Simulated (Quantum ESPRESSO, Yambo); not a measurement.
# CdSe (Cadmoselite): Bethe-Salpeter spectra with Yambo, part 3 of 4

Wanted: excitons and ε₂ of CdSe (Cadmoselite), with cost.

Quantum ESPRESSO 7.5 and Yambo 5.3.0; PBE and many-body steps on it, plane waves. Known limits of the many-body steps: not at the basis limit; mesh may overstate the screening; no spin-orbit coupling in some runs; coarse k mesh; bindings not settled in the k mesh.

So far. Step 7 (Excitons): The lowest state lies at 1.095 eV, 0.074 eV under the direct gap. Step 8 (Empty states on the mesh, 3×3×4 mesh, 140 bands): On this mesh the gap is 0.588 eV.

The database entry behind the starting cell differs from later determinations by our own check (inner coordinate of an old entry), so it need not match the best structure at ambient conditions.

## Step 10: k mesh (3×3×4)

This step: Bethe-Salpeter equation on PBE with a scissors shift with spin-orbit coupling, plane waves, norm-conserving pseudopotentials.

Input file bse5.in:

```
optics
bss
bse
em1s
dipoles
rim_cut
RandQpts= 1000000
RandGvec= 1 RL
Chimod= "HARTREE"
BSKmod= "SEX"
BSEmod= "resonant"
BSSmod= "d"
BSENGexx= 20 Ry
BSENGBlk= 4 Ry
% BSEQptR
 1 | 1 |
%
% BSEBands
 77 | 92 |
%
% BEnRange
 0 | 3 | eV
%
% BDmRange
 0.1 | 0.1 | eV
%
BEnSteps= 61
% BLongDir
 1 | 0 | 0 |
%
% BndsRnXs
 53 | 140 |
%
NGsBlkXs= 4 Ry
% LongDrXs
 1 | 1 | 1 |
%
% KfnQP_E
 0.581 | 1.0 | 1.0 |
%
WRbsWF
FFTGvecs= 47 Ry
```

The run is started by

```sh
$ OMP_NUM_THREADS=2 mpirun -n 8 yambo -F bse5.in -J bse5 -C bse5 > bse5.log
```

The log of the run:

```text
 Yambo, version 5.3.0

 [02] CORE Variables Setup
 =========================

  [... cell, symmetries and grids as in the set-up ...]

  [02.05] Energies & Occupations
  ==============================

  [X] === General ===
  [X] Electronic Temperature                        :  0.000000  0.000000 [eV K]
  [X] Bosonic    Temperature                        :  0.000000  0.000000 [eV K]
  [X] Finite Temperature mode                       : no
  [X] El. density                                   :  0.78285E+24 [cm-3]
  [X] Fermi Level                                   :  8.217937 [eV]

  [X] === Gaps and Widths ===
  [X] Conduction Band Min                           :  0.588032 [eV]
  [X] Valence Band Max                              :  0.000000 [eV]
  [X] Filled Bands                                  :   88
  [X] Empty Bands                                   :   89  140
  [X] Direct Gap                                    :  0.588032 [eV]
  [X] Direct Gap localized at k                     :  1
  [X] Indirect Gap                                  :  0.588032 [eV]
  [X] Indirect Gap between kpts                     :  1  1
  [X] Last valence band width                       :  1.800891 [eV]
  [X] 1st conduction band width                     :  3.687994 [eV]

 [03] Transferred momenta grid and indexing
 ==========================================

 [BZ sampling] Q-grid is User defined and/or read from the database

 IBZ Q-points                                      :  10
 BZ  Q-points                                      :   36

 K/Q-points units:
 rlu = crystal or reduced units; cc = cartesian coordinates; iku = interal k-units

 Q [ 1]         [rlu]:  0.000000  0.000000  0.000000
 Q [ 2]         [rlu]:  0.000000  0.000000  0.250000
[...]
X band range                                     :   53  140
  X e/h energy range                               : -1.000000 -1.000000 [eV]
  X Time ordering                                  : T
  X Hxc Kernel                                     : HARTREE
  X Drude frequency                                :  0.000000  0.000000
  X poles                                          :  100.0000 [o/o]
  RL vectors in the sum                            :   4079
  [r,Vnl] included                                 : yes
  Field direction                                  :  0.577350E-5  0.577350E-5  0.577350E-5
  BZ energy Double Grid                            : no
  BZ energy DbGd points                            : 0
  BZ Q point size factor                           : -1.000000
  X Optical Averaged directions                    : none

 [08] Bethe Salpeter Equation driver
 ===================================

  [08.01] Bethe Salpeter Equation @q1
  ===================================

   [08.01.01] Transition pre-analysis @q1
   ======================================

   [08.01.02] Transition Groups build-up @q1
   =========================================

   [BSK] Transition groups (total):   40
   [BSK] Size (resonant):  1728
   [BSK]         (total):  1728
   [BSK] N. of matrices :  1

   [08.01.03] Loading Dipoles @q1
   ==============================

   [08.01.04] Independent Particles properties @q1
   ===============================================

   ==========================================================

   [BSE] Exchange components :  1141
   [BSE] Correlation components :   111   513

    [08.01.05.01] Screened interaction header I/O
    =============================================

    [08.01.05.02] Main kernel loop
    ==============================

    [08.01.05.03] Wave-Function Phases
    ==================================

    [BSE] WF phases found       :  31.25000 [o/o]

   [08.01.06] BSE solver(s) @q1
   ============================

   [SLK-Digonalization]  Pools        :  2
   [SLK-Digonalization]  BLACS grid   :  2  2

   [08.01.07] Diago Solver @q1
   ===========================

 [11] Game Over & Game summary
```

This step gave:

```yaml
transitions_in_the_window: 1728
direct_gap_of_the_transition_levels: 1.169 eV
lowest_state: 1.083 eV
first_strong_exciton_over_a_fiftieth_of_the_strongest_listed: 1.088 eV
binding_of_the_lowest_state_below_the_direct_gap: 0.08606 eV
coulomb_term_of_one_mesh_cell: 0.08479 eV
```

The binding is 1.0 times the screened Coulomb term of one mesh cell (0.08 eV), so it is not shown settled.

The lowest state lies at 1.083 eV, 0.086 eV under the direct gap.

Field along x; broadening 0.1 eV; transition window only. Limits: finite bands, cutoff and mesh; mesh may overstate the screening; coarse k mesh; exciton not shown settled in the k mesh. The ε₂ by photon energy; read off at these points:

| photon energy (eV) | BSE | no electron-hole interaction |
| --- | --- | --- |
| 0.00 | 0.819 | 0.631 |
| 0.15 | 1.07 | 0.805 |
| 0.30 | 1.46 | 1.07 |
| 0.45 | 2.13 | 1.51 |
| 0.55 | 2.89 | 1.98 |
| 0.70 | 5.16 | 3.27 |
| 0.85 | 11.8 | 6.49 |
| 1.00 | 41.9 | 18.2 |
| 1.10 | 80.0 | 46.7 |
| 1.15 | 63.1 | 66.7 |
| 1.30 | 20.5 | 27.5 |
| 1.45 | 22.5 | 15.0 |
| 1.55 | 12.7 | 16.2 |
| 1.70 | 5.15 | 5.99 |
| 1.85 | 3.53 | 3.29 |
| 2.00 | 3.98 | 2.86 |
| 2.15 | 9.26 | 4.38 |
| 2.20 | 11.9 | 6.04 |
| 2.30 | 9.59 | 11.5 |
| 2.45 | 11.8 | 8.10 |
| 2.55 | 6.49 | 9.29 |
| 2.70 | 4.18 | 3.75 |
| 2.85 | 7.42 | 2.71 |
| 3.00 | 14.2 | 3.81 |

## Step 11: Empty states on the mesh, 6×6×4 mesh, 140 bands

This step: Quantum ESPRESSO 7.5; DFT, PBE with spin-orbit coupling, plane waves, norm-conserving pseudopotentials.

Input file pw.in:

```
&control
  calculation = 'nscf'
  prefix = 'x'
  outdir = 'o'
  pseudo_dir = 'pseudo'
/
&system
  ibrav = 0
  nat = 4
  ntyp = 2
  ecutwfc = 104.0
  nbnd = 140
  force_symmorphic = .true.
  noncolin = .true.
  lspinorb = .true.
/
&electrons
  conv_thr = 1e-9
  electron_maxstep = 80
  diago_full_acc = .true.
  diago_thr_init = 5e-6
/
ATOMIC_SPECIES
  Cd 112.41 Cd.upf
  Se 78.971 Se.upf
CELL_PARAMETERS angstrom
  4.3000000000 -0.0000000000 0.0000000000
  -2.1500000000 3.7239092363 0.0000000000
  0.0000000000 0.0000000000 7.0200000000
ATOMIC_POSITIONS crystal
  Cd 0.3333333333 0.6666666667 0.0000000000
  Cd 0.6666666667 0.3333333333 0.5000000000
  Se 0.3333333333 0.6666666667 0.3850000000
  Se 0.6666666667 0.3333333333 0.8850000000
K_POINTS automatic
  6 6 4 0 0 0
```

The run is started by

```sh
$ OMP_NUM_THREADS=1 mpirun -n 16 pw.x -nk 4 -in pw.in > pw.out
```

The log of the run:

```text
[banner, memory and clock lines left out]
Program PWSCF v.7.5 starts

     Atomic positions and unit cell read from directory:
     o/x.save/

     Message from routine setup:
     using ibrav=0 with symmetry is DISCOURAGED, use correct ibrav instead

     bravais-lattice index     =            0
     lattice parameter (alat)  =       8.1258  a.u.
     unit-cell volume          =     758.5798 (a.u.)^3
     number of atoms/cell      =            4
     number of atomic types    =            2
     number of electrons       =        88.00
[...]
k = 0.0000 0.0000-0.3063 ( 13604 PWs)   bands (ev):

  -198.8304-198.8304-198.8304-198.8304-142.3032-142.3032-142.3032-142.3032
  -136.4350-136.4350-136.4349-136.4349-136.4282-136.4282-136.4282-136.4282
[...]
0.7575   0.7575   0.7575   0.7575   5.5323   5.5323   5.5323   5.5323
     [... 6 further rows ...]
    23.3840  23.3840  23.3840  23.3840  28.5382  28.5382  28.5382  28.5382
    28.9926  28.9926  28.9926  28.9926

          k = 0.0000 0.1925 0.0000 ( 13569 PWs)   bands (ev):

     [... further k-points ...]

     highest occupied, lowest unoccupied level (ev):     8.2179    8.8060

     XML data file, pseudopotentials, collected wavefunctions
```

It took 53 s on 16 MPI ranks; peak memory 2.2 GiB; 14 min of CPU time.

This step gave:

- gap: 0.5880 eV
- k of the valence top: 0, 0, 0
- k of the conduction bottom: 0, 0, 0
- least direct gap: 0.5880 eV
- k points computed: 24
- lowest point of the top converged band, above the valence top: 18.11 eV

On this mesh the gap is 0.588 eV.

## Step 12: Conversion and set-up

This step: Yambo 5.3.0; conversion and set-up on PBE with spin-orbit coupling, plane waves, norm-conserving pseudopotentials.

The run is started by

```sh
$ (cd o/x.save; p2y > p2y.log; mv SAVE ../..); yambo > setup.log
```

The log of the run:

```text
 Yambo, version 5.3.0

 [02] CORE Variables Setup
 =========================

  [02.01] Unit cells
  ==================

  Cell kind             :  HCP
  Atoms in the cell     :  Cd  Se
  number of Cd atoms    :  2
  number of Se atoms    :  2

  List of atomic masses
  Mass of Cd    :  112.4100
  Mass of Se    :  78.97100

  List of atomic coordinates    : [cc]
  Cd1       : -0.40629E-09   4.6914       0.0000      order 1
  Cd2       :  4.062911  2.345723  6.632939  order 2
  Se1       : -0.40629E-09   4.6914       5.1074      order 3
[...]
Q [ 1]         [rlu]:  0.000000  0.000000  0.000000
 Q [ 2]         [rlu]:  0.000000  0.000000  0.250000
 Q [ 3]         [rlu]:  0.000000  0.000000 -0.500000
[...]
Q [ 8]         [rlu]: -0.12136E-16  0.33333      0.25000
 Q [ 9]         [rlu]: -0.12136E-16  0.33333     -0.50000
 Q [10]         [rlu]:  0.18203E-16 -0.50000       0.0000
     [... 12 further rows ...]
 Q [23]         [rlu]:  0.12136E-16 -0.33333      0.25000
 Q [24]         [rlu]: -0.166667 -0.333333  0.250000

  [03.01] X indexes
  =================

   [03.01.01] Sigma indexes
   ========================

 [06] Game Over & Game summary
```

## Step 13: k mesh (6×6×4)

This step: Bethe-Salpeter equation on PBE with a scissors shift with spin-orbit coupling, plane waves, norm-conserving pseudopotentials.

bse7.in, as its differences from bse5.in of step 10:

```diff
@@ -18,3 +18,3 @@
 % BSEBands
- 77 | 92 |
+ 81 | 91 |
 %
```

The run is started by

```sh
$ OMP_NUM_THREADS=2 mpirun -n 8 yambo -F bse7.in -J bse7 -C bse7 > bse7.log
```

The log of the run:

```text
 Yambo, version 5.3.0

 [02] CORE Variables Setup
 =========================

  [... cell, symmetries and grids as in the set-up ...]

  [02.05] Energies & Occupations
  ==============================

  [X] === General ===
  [X] Electronic Temperature                        :  0.000000  0.000000 [eV K]
  [X] Bosonic    Temperature                        :  0.000000  0.000000 [eV K]
  [X] Finite Temperature mode                       : no
  [X] El. density                                   :  0.78285E+24 [cm-3]
  [X] Fermi Level                                   :  8.217937 [eV]

  [X] === Gaps and Widths ===
  [X] Conduction Band Min                           :  0.588032 [eV]
  [X] Valence Band Max                              :  0.000000 [eV]
  [X] Filled Bands                                  :   88
  [X] Empty Bands                                   :   89  140
  [X] Direct Gap                                    :  0.588032 [eV]
  [X] Direct Gap localized at k                     :  1
  [X] Indirect Gap                                  :  0.588032 [eV]
  [X] Indirect Gap between kpts                     :  1  1
  [X] Last valence band width                       :  1.800891 [eV]
  [X] 1st conduction band width                     :  3.687994 [eV]

 [03] Transferred momenta grid and indexing
 ==========================================

 [BZ sampling] Q-grid is User defined and/or read from the database

 IBZ Q-points                                      :  24
 BZ  Q-points                                      :  144

 K/Q-points units:
 rlu = crystal or reduced units; cc = cartesian coordinates; iku = interal k-units

 Q [ 1]         [rlu]:  0.000000  0.000000  0.000000
 Q [ 2]         [rlu]:  0.000000  0.000000  0.250000
[...]
X band range                                     :   53  140
  X e/h energy range                               : -1.000000 -1.000000 [eV]
  X Time ordering                                  : T
  X Hxc Kernel                                     : HARTREE
  X Drude frequency                                :  0.000000  0.000000
  X poles                                          :  100.0000 [o/o]
  RL vectors in the sum                            :   4079
  [r,Vnl] included                                 : yes
  Field direction                                  :  0.577350E-5  0.577350E-5  0.577350E-5
  BZ energy Double Grid                            : no
  BZ energy DbGd points                            : 0
  BZ Q point size factor                           : -1.000000
  X Optical Averaged directions                    : none

 [08] Bethe Salpeter Equation driver
 ===================================

  [08.01] Bethe Salpeter Equation @q1
  ===================================

   [08.01.01] Transition pre-analysis @q1
   ======================================

   [08.01.02] Transition Groups build-up @q1
   =========================================

   [BSK] Transition groups (total):   96
   [BSK] Size (resonant):   3456
   [BSK]         (total):   3456
   [BSK] N. of matrices :  1

   [08.01.03] Loading Dipoles @q1
   ==============================

   [08.01.04] Independent Particles properties @q1
   ===============================================

   ==========================================================

   [BSE] Exchange components :  1141
   [BSE] Correlation components :   111   513

    [08.01.05.01] Screened interaction header I/O
    =============================================

    [08.01.05.02] Main kernel loop
    ==============================

    [08.01.05.03] Wave-Function Phases
    ==================================

    [BSE] WF phases found       :  50.75758 [o/o]

   [08.01.06] BSE solver(s) @q1
   ============================

   [SLK-Digonalization]  Pools        :  2
   [SLK-Digonalization]  BLACS grid   :  2  2

   [08.01.07] Diago Solver @q1
   ===========================

 [11] Game Over & Game summary
```

This step gave:

- transitions in the window: 3456
- direct gap of the transition levels: 1.169 eV
- lowest state: 1.056 eV
- first strong exciton (over a fiftieth of the strongest listed): 1.057 eV
- binding of the lowest state below the direct gap: 0.1134 eV
- Coulomb term of one mesh cell: 0.1346 eV

The binding is 0.84 times the screened Coulomb term of one mesh cell (0.13 eV), so it is not shown settled.

The lowest state lies at 1.056 eV, 0.113 eV under the direct gap.

Field along x; broadening 0.1 eV; transition window only. Limits: finite bands, cutoff and mesh; exciton not shown settled in the k mesh. The ε₂ by photon energy; read off at these points:

```csv
photon energy (eV),BSE,no electron-hole interaction
0.00,0.229,0.174
0.10,0.271,0.202
0.15,0.297,0.219
0.25,0.363,0.260
0.30,0.405,0.287
0.40,0.518,0.354
0.50,0.691,0.451
0.55,0.815,0.516
0.65,1.20,0.704
0.75,1.95,1.03
0.80,2.62,1.28
0.90,5.56,2.20
0.95,8.87,3.08
1.05,19.1,7.21
1.15,10.9,16.7
1.20,7.07,16.0
1.30,4.36,6.92
1.40,5.07,3.89
1.45,4.64,3.79
1.55,2.32,4.11
1.60,1.72,3.07
1.70,1.17,1.56
1.80,0.989,1.02
1.85,0.979,0.898
1.95,1.13,0.800
2.05,1.73,0.870
2.10,2.42,0.994
2.20,3.99,1.66
2.25,3.56,2.38
2.35,3.71,2.93
2.40,4.43,2.47
2.45,4.34,2.42
2.50,3.89,2.82
2.60,3.72,2.97
2.70,3.49,3.18
2.75,3.99,2.76
2.85,3.53,2.50
2.90,3.10,2.86
3.00,3.95,2.34
```

The window of bands is narrower than in the first exciton run, so this row is not like for like with it.

The program warns that the window of bands cuts a degenerate level, which breaks the symmetry of states and spectrum.

## Step 14: Empty states on the mesh, 9×9×6 mesh, 140 bands

This step: Quantum ESPRESSO 7.5; DFT, PBE with spin-orbit coupling, plane waves, norm-conserving pseudopotentials.

pw.in, as its differences from that of step 11:

```diff
@@ -35,2 +35,2 @@
 K_POINTS automatic
-  6 6 4 0 0 0
+  9 9 6 0 0 0
```

The run is started by

```sh
$ OMP_NUM_THREADS=1 mpirun -n 16 pw.x -nk 4 -in pw.in > pw.out
```

The log of the run:

```text
[banner, memory and clock lines left out]
Program PWSCF v.7.5 starts

     Atomic positions and unit cell read from directory:
     o/x.save/

     Message from routine setup:
     using ibrav=0 with symmetry is DISCOURAGED, use correct ibrav instead

     bravais-lattice index     =            0
     lattice parameter (alat)  =       8.1258  a.u.
     unit-cell volume          =     758.5798 (a.u.)^3
     number of atoms/cell      =            4
     number of atomic types    =            2
     number of electrons       =        88.00
[...]
k = 0.0000 0.0000 0.2042 ( 13597 PWs)   bands (ev):

  -198.8304-198.8304-198.8304-198.8304-142.3032-142.3032-142.3032-142.3032
  -136.4350-136.4350-136.4349-136.4349-136.4282-136.4282-136.4282-136.4282
[...]
0.7806   0.7806   0.8516   0.8516   4.7108   4.7108   6.4488   6.4488
     [... 6 further rows ...]
    24.5022  24.5022  24.7903  24.7903  26.7824  26.7824  27.1499  27.1499
    27.2522  27.2522  29.7524  29.7524

          k = 0.0000 0.0000-0.3063 ( 13604 PWs)   bands (ev):

     [... further k-points ...]

     highest occupied, lowest unoccupied level (ev):     8.2179    8.8060

     XML data file, pseudopotentials, collected wavefunctions
```

It took 2.2 min on 16 MPI ranks; peak memory 2.2 GiB.

This step gave:

```
gap                                                           : 0.5880 eV
k of the valence top                                          : 0, 0, 0
k of the conduction bottom                                    : 0, 0, 0
least direct gap                                              : 0.5880 eV
k points computed                                             : 62
lowest point of the top converged band, above the valence top : 18.11 eV
```

On this mesh the gap is 0.588 eV.

## Step 15: Conversion and set-up

This step: Yambo 5.3.0; conversion and set-up on PBE with spin-orbit coupling, plane waves, norm-conserving pseudopotentials.

The run is started by

```sh
$ (cd o/x.save; p2y > p2y.log; mv SAVE ../..); yambo > setup.log
```

The log of the run:

```text
 Yambo, version 5.3.0

 [02] CORE Variables Setup
 =========================

  [02.01] Unit cells
  ==================

  Cell kind             :  HCP
  Atoms in the cell     :  Cd  Se
  number of Cd atoms    :  2
  number of Se atoms    :  2

  List of atomic masses
  Mass of Cd    :  112.4100
  Mass of Se    :  78.97100

  List of atomic coordinates    : [cc]
  Cd1       : -0.40629E-09   4.6914       0.0000      order 1
  Cd2       :  4.062911  2.345723  6.632939  order 2
  Se1       : -0.40629E-09   4.6914       5.1074      order 3
[...]
Q [ 1]         [rlu]:  0.000000  0.000000  0.000000
 Q [ 2]         [rlu]:  0.000000  0.000000  0.166667
 Q [ 3]         [rlu]:  0.000000  0.000000  0.333333
[...]
Q [ 8]         [rlu]: -0.40452E-17  0.11111     -0.50000
 Q [ 9]         [rlu]: -0.80903E-17  0.22222       0.0000
 Q [10]         [rlu]: -0.80903E-17  0.22222      0.16667
     [... 38 further rows ...]
 Q [49]         [rlu]:  0.40452E-17 -0.11111      0.16667
 Q [50]         [rlu]:  0.40452E-17 -0.11111      0.33333

 Remaining 12 points informations can be written running with -fatlog

  [03.01] X indexes
  =================

   [03.01.01] Sigma indexes
   ========================

 [06] Game Over & Game summary
```

(Continued in part 4 of 4.)

[Paths, hosts, dates, memory and timing lines, banners, echoed tables and standing remarks are left out of the program output.]

[Logs are printed without paths, hosts, clocks, repeated set-up lines and the standing remarks that a program may print on its own settings, such as how far it seeks lower states.]

[Runs of the session that timed out or met a known fault of the program may be left out.]

[Hosts, paths, dates, database ids (printed as entryN), source tags and the programs' standing remarks are cut or masked in the printed files.]
